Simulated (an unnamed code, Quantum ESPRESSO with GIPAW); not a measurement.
# KHCO3 (Kalicinite): NMR parameters from first principles, part 2 of 2

Aim: the magnetic shielding tensor of every site in KHCO3 (Kalicinite) and the field gradients at its nuclei.

**The experiment to be reproduced.** 13C isotropic shift 161.4 ppm, in “Capturing carbon dioxide from air with charged-sorbents” (2024; PMC11186774). Shifts are on the scales named with the reference lines below.

Quantum ESPRESSO with GIPAW; PBEsol.

So far. Step 3 (Magnetic response): In this run the largest span is that of O(3) (site symmetry 1), with principal values -62.7, 15.3 and 208.1 ppm. On O(2) the middle shielded direction lies 3° off its short bond to C.

**4. Electric field gradients**

Level of this step: DFT, PBEsol, plane-wave PAW, default files, scalar-relativistic, field gradients (unnamed code).

2H, 17O and 39K have a quadrupole moment, which couples to the field gradient and broadens the lines. The gradient is a property of the ground-state density and needs no response; it is taken from a second code that counts the whole PAW charge. C_Q = eQV_zz/h, with Q = 0.00285783 barn for 2H, -0.02558 barn for 17O, 0.0603 barn for 39K.

This step: DFT, PBEsol, plane-wave PAW, default files (PAW set soft_2), scalar-relativistic, field gradients (unnamed code), on the same atoms.

Input file input.yaml:

```yaml
crystal:
  lattice:
    - [3.7107, 0.0, 0.0]
    - [0.0, 5.6307, 0.0]
    - [-3.5997261311, 0.0, 14.7063508689]
  atoms:
    - { symbol: K, position: [0.0467267246, 0.472764194, 0.665992481] }
    - { symbol: K, position: [0.9532732754, 0.972764194, 0.834007519] }
    - { symbol: K, position: [0.9532732754, 0.527235806, 0.334007519] }
    - { symbol: K, position: [0.0467267246, 0.027235806, 0.165992481] }
    - { symbol: O, position: [0.4366061576, 0.7783162115, 0.5760575213] }
    - { symbol: O, position: [0.5633938424, 0.2783162115, 0.9239424787] }
    - { symbol: O, position: [0.5633938424, 0.2216837885, 0.4239424787] }
    - { symbol: O, position: [0.4366061576, 0.7216837885, 0.0760575213] }
    - { symbol: O, position: [0.4469597873, 0.1788469887, 0.5809115882] }
    - { symbol: O, position: [0.5530402127, 0.6788469887, 0.9190884118] }
    - { symbol: O, position: [0.5530402127, 0.8211530113, 0.4190884118] }
    - { symbol: O, position: [0.4469597873, 0.3211530113, 0.0809115882] }
    - { symbol: O, position: [0.2990563418, 0.9665758928, 0.6926951962] }
    - { symbol: O, position: [0.7009436582, 0.4665758928, 0.8073048038] }
    - { symbol: O, position: [0.7009436582, 0.0334241072, 0.3073048038] }
    - { symbol: O, position: [0.2990563418, 0.5334241072, 0.1926951962] }
    - { symbol: C, position: [0.3920578866, 0.9828143258, 0.6183355507] }
    - { symbol: C, position: [0.6079421134, 0.4828143258, 0.8816644493] }
    - { symbol: C, position: [0.6079421134, 0.0171856742, 0.3816644493] }
    - { symbol: C, position: [0.3920578866, 0.5171856742, 0.1183355507] }
    - { symbol: H, position: [0.4878950963, 0.8109396465, 0.5118233516] }
    - { symbol: H, position: [0.5121049037, 0.3109396465, 0.9881766484] }
    - { symbol: H, position: [0.5121049037, 0.1890603535, 0.4881766484] }
    - { symbol: H, position: [0.4878950963, 0.6890603535, 0.0118233516] }
kpoints:
  mp_grid: { grid: [5, 3, 2] }
scf:
  occupations: { method: fixed }
hamiltonian:
  xc: pbesol
output:
  forces: false
  stress: false
  efg:
    quadrupole_moments_barn: { K: 0.0603, O: -0.02558, H: 0.00285783 }
```

On the command line:

```console
$ dft run input.yaml --threads 8 --pin off --max-ram 16384MiB --backend cpu --events-out ev --progress --plain --runs-dir out
```

Log:

```text
[... set-up, SCF cycles and energies left out ...]
--- PAW observables at the nuclei: V_zz in 10²¹ V/m², potentials from the cell's mean, atoms counted from 1 ---
  atom   1  K  V_zz =    +0.854455   η = 0.3049   by run symmetry: allowed   C_q = +1.2458 MHz
  atom   2  K  V_zz =    +0.854455   η = 0.3049   by run symmetry: allowed   C_q = +1.2458 MHz
  atom   3  K  V_zz =    +0.854455   η = 0.3049   by run symmetry: allowed   C_q = +1.2458 MHz
  atom   4  K  V_zz =    +0.854455   η = 0.3049   by run symmetry: allowed   C_q = +1.2458 MHz
  atom   5  O  V_zz =   +12.398542   η = 0.3576   by run symmetry: allowed   C_q = -7.6688 MHz
  atom   6  O  V_zz =   +12.398542   η = 0.3576   by run symmetry: allowed   C_q = -7.6688 MHz
  atom   7  O  V_zz =   +12.398542   η = 0.3576   by run symmetry: allowed   C_q = -7.6688 MHz
  atom   8  O  V_zz =   +12.398542   η = 0.3576   by run symmetry: allowed   C_q = -7.6688 MHz
  atom   9  O  V_zz =   +11.294830   η = 0.7629   by run symmetry: allowed   C_q = -6.9861 MHz
  atom  10  O  V_zz =   +11.294830   η = 0.7629   by run symmetry: allowed   C_q = -6.9861 MHz
  atom  11  O  V_zz =   +11.294830   η = 0.7629   by run symmetry: allowed   C_q = -6.9861 MHz
  atom  12  O  V_zz =   +11.294830   η = 0.7629   by run symmetry: allowed   C_q = -6.9861 MHz
  atom  13  O  V_zz =   -12.178806   η = 0.7497   by run symmetry: allowed   C_q = +7.5329 MHz
  atom  14  O  V_zz =   -12.178806   η = 0.7497   by run symmetry: allowed   C_q = +7.5329 MHz
  atom  15  O  V_zz =   -12.178806   η = 0.7497   by run symmetry: allowed   C_q = +7.5329 MHz
  atom  16  O  V_zz =   -12.178806   η = 0.7497   by run symmetry: allowed   C_q = +7.5329 MHz
  atom  17  C  V_zz =    +2.249638   η = 0.8249   by run symmetry: allowed
  atom  18  C  V_zz =    +2.249638   η = 0.8249   by run symmetry: allowed
  atom  19  C  V_zz =    +2.249638   η = 0.8249   by run symmetry: allowed
  atom  20  C  V_zz =    +2.249638   η = 0.8249   by run symmetry: allowed
  atom  21  H  V_zz =    +1.590931   η = 0.2456   by run symmetry: allowed   C_q = +0.1099 MHz
  atom  22  H  V_zz =    +1.590931   η = 0.2456   by run symmetry: allowed   C_q = +0.1099 MHz
  atom  23  H  V_zz =    +1.590931   η = 0.2456   by run symmetry: allowed   C_q = +0.1099 MHz
  atom  24  H  V_zz =    +1.590931   η = 0.2456   by run symmetry: allowed   C_q = +0.1099 MHz
[the lines on potentials at the nuclei are left out]
```

Wall time 3 s (8 threads of Arm Neoverse V1, shared host); peak memory 1.4 GiB.

gipaw.x (job efg) gives them too; on PAW files it lacks the augmentation charge of neighbouring atoms. V_zz in 10²¹ V/m²:

| site | unnamed code | gipaw.x | η_Q, first | η_Q, second |
| --- | --- | --- | --- | --- |
| K | 0.854 | 0.864 | 0.30 | 0.41 |
| O(1) | 12.399 | 12.433 | 0.36 | 0.34 |
| O(2) | 11.295 | 11.226 | 0.76 | 0.78 |
| O(3) | -12.179 | -12.284 | 0.75 | 0.72 |
| C | 2.250 | 2.784 | 0.82 | 0.80 |
| H | 1.591 | 2.632 | 0.25 | 0.18 |

Among gradients over 0.05 the ratio is farthest from one on H, by 65 %; the first column is used below.

Among nuclei of half-integer spin the second-order effect is largest for 17O on O(3) (spin 5/2, C_Q 7.53 MHz): at 9.4 T it moves the centre of gravity of the MAS line by -137 ppm from δ_iso, and by a quarter of that at twice the field, by δ_Q = −(3/40)(C_Q/ν0)²(1 + η²/3)[I(I+1) − 3/4]/[I²(2I−1)²] × 10⁶ ppm with ν0 = 54.3 MHz.

**5. Sites, surroundings and shifts**

A shielding is counted from the bare nucleus and a shift from a reference compound, with the opposite sign. A fitted line does better than one reference, as its slope takes up part of the functional's error. For ¹H and ⁷Li, with little paramagnetic shielding, slope and scatter come mostly from geometry, vibration and the shape term.

Reference lines, from the same functional and files: 13C: δ = (162.2 − σ), zero at TMS, fitted to 5 measured values, from C, Li2CO3, MgCO3, Na2CO3 and SiC, with a scatter of 0.85 ppm r.m.s. (this compound left out), on σ without the shape term; 1H: δ = (29.71 − σ) / 1.204, zero at TMS, fitted to 11 measured values, from Ca(BH4)2, Ca(OH)2, CsH2PO4, LiBH4, LiH, MgH2, NaH, NaOH and NH4H2PO4, with a scatter of 0.61 ppm r.m.s., with σ taken with the shape term of a sphere (7.5 ppm here). Kinds of site that fitted badly were split off after the misses were seen, so the scatter is that of the points kept.

Covalently bonded atoms count as neighbours within 1.18 times the sum of their radii. Otherwise a cation's neighbours lie within 1.2 times its shortest bond (1.3 for large cations, each anion's radius taken off where they differ), and an anion's are the cations that count it.

| site | atom no. | atoms in cell | surroundings | bonds (Å) | δ_iso (ppm) | C_Q (MHz) | η_Q |
| --- | --- | --- | --- | --- | --- | --- | --- |
| K | 1 | 4 | KO8 | 2.74 to 3.00 | - | 1.25 | 0.30 |
| O(1) | 5 | 4 | hydroxyl; 4 neighbours | 1.05 to 2.91 | - | -7.67 | 0.36 |
| O(2) | 9 | 4 | bound to CK2 | 1.28 to 2.83 | - | -6.99 | 0.76 |
| O(3) | 13 | 4 | bound to CK4 | 1.26 to 3.00 | - | 7.53 | 0.75 |
| C | 17 | 4 | CO3 | 1.26 to 1.35 | 161.5 | - | - |
| H | 21 | 4 | bound to O, H bond to O at 1.48 Å | 1.051 | 12.53 | 0.110 | 0.25 |

By surroundings the O shieldings are 5-coordinate: 53.6; 3-coordinate: 57.5; hydroxyl: 101.1 ppm.

Simulated spectrum: 13C MAS at 8 kHz, 14.1 T (151.0 MHz), lines broadened by 0.8 ppm; rigid lattice, with dipolar and J couplings left out. Lines over 1.5 % of the strongest (ppm: area): 267.5: 0.02, 214.5: 0.08, 161.5: 1.00, 108.5: 0.11. Spinning sidebands lie 53.0 ppm apart.

Simulated spectrum, 1H MAS at 40 kHz, 18.8 T (800.5 MHz), lines broadened by 0.5 ppm; rigid lattice, with dipolar and J couplings left out: a single narrow line at 12.53 ppm.

Simulated spectrum: 17O static powder, 9.4 T (54.3 MHz), central transition to second order, lines broadened by 19 ppm; the axis counts ppm from the isotropic position of O(1), as −Δσ; rigid lattice, with dipolar and J couplings and satellite transitions left out.

offset (ppm), intensity and a bar:
```
      471       0.00 
      435       0.00 
      398       0.00 
      362       0.04 #
      328       0.12 ####
      291       0.14 ####
      255       0.17 #####
      221       0.51 ###############
      184       0.74 ######################
      148       0.96 #############################
      137       1.00 ##############################
      114       0.97 #############################
       78       0.89 ###########################
       41       0.80 ########################
        4       0.78 ########################
      -29       0.84 #########################
      -57       0.98 #############################
      -66       0.96 #############################
     -102       0.79 ########################
     -136       0.72 ######################
     -173       0.69 #####################
     -209       0.70 #####################
     -243       0.64 ###################
     -280       0.61 ##################
     -316       0.60 ##################
     -353       0.53 ################
     -386       0.50 ###############
     -423       0.47 ##############
     -460       0.44 #############
     -493       0.35 ##########
     -530       0.27 ########
     -567       0.13 ####
     -600       0.02 #
     -637       0.00 
     -673       0.00 
     -707       0.00
```

Most prominent maxima (ppm: height): 137: 1.00, -57: 0.98.

**6. Against experiment**

```
                 quantity  site  measured  calculated  difference
13C isotropic shift (ppm)     C     161.4       161.5        +0.1
```

**7. What came out**

* 13C shift: 161.5 ppm
* 1H shift: 12.53 ppm
* 2H size of C_Q: 0.110 MHz
* 17O shielding without shape term: 53.6, 57.5, 101.1 ppm
* 17O size of C_Q: 7.53, 6.99, 7.67 MHz
* 39K shielding without shape term: 1196.7 ppm
* 39K size of C_Q: 1.25 MHz

What this shows: 13C has one site (CO3), with isotropic shift 161.5 ppm. 1H has one site (bound to O, H bond to O at 1.48 Å), with isotropic shift 12.53 ppm. Verdict on the shifts: 13C good, missed by 0.091 ppm at most, within the scatter of its line. No sound run at another cutoff or mesh is at hand, so convergence rests on the f-sum rule and on experience with these files. Hydrogen's values are less sure: spans of ¹H carry errors of some ppm on PAW files, the bulk susceptibility matters on its narrow scale, and it is treated as a fixed classical nucleus at 0 K. In PBE checks against another PAW code, field gradients made this way came out 2 to 6 % larger on O (three silicas and corundum) and 10 % smaller on Al (corundum alone). This build of gipaw.x prints that it is not audited and that its numbers are no references by themselves. It also reports spline_ps as false although the input sets it; why was not traced.

[Banner, clock, file and message-heading lines were taken out of the pw.x and gipaw.x logs.]

[Logs are printed without paths, hosts, clocks, repeated set-up lines and the standing remarks that a program may print on its own settings, such as how far it seeks lower states.]

[Hosts, paths, dates, database ids (printed as entryN), source tags and the programs' standing remarks are cut or masked in the printed files.]

[Where no reference line passes its bar on scatter, no shift is given, so a measured shift of this compound may stand uncompared.]

[This study's Quantum ESPRESSO runs used a patched development version (8.0dev).]
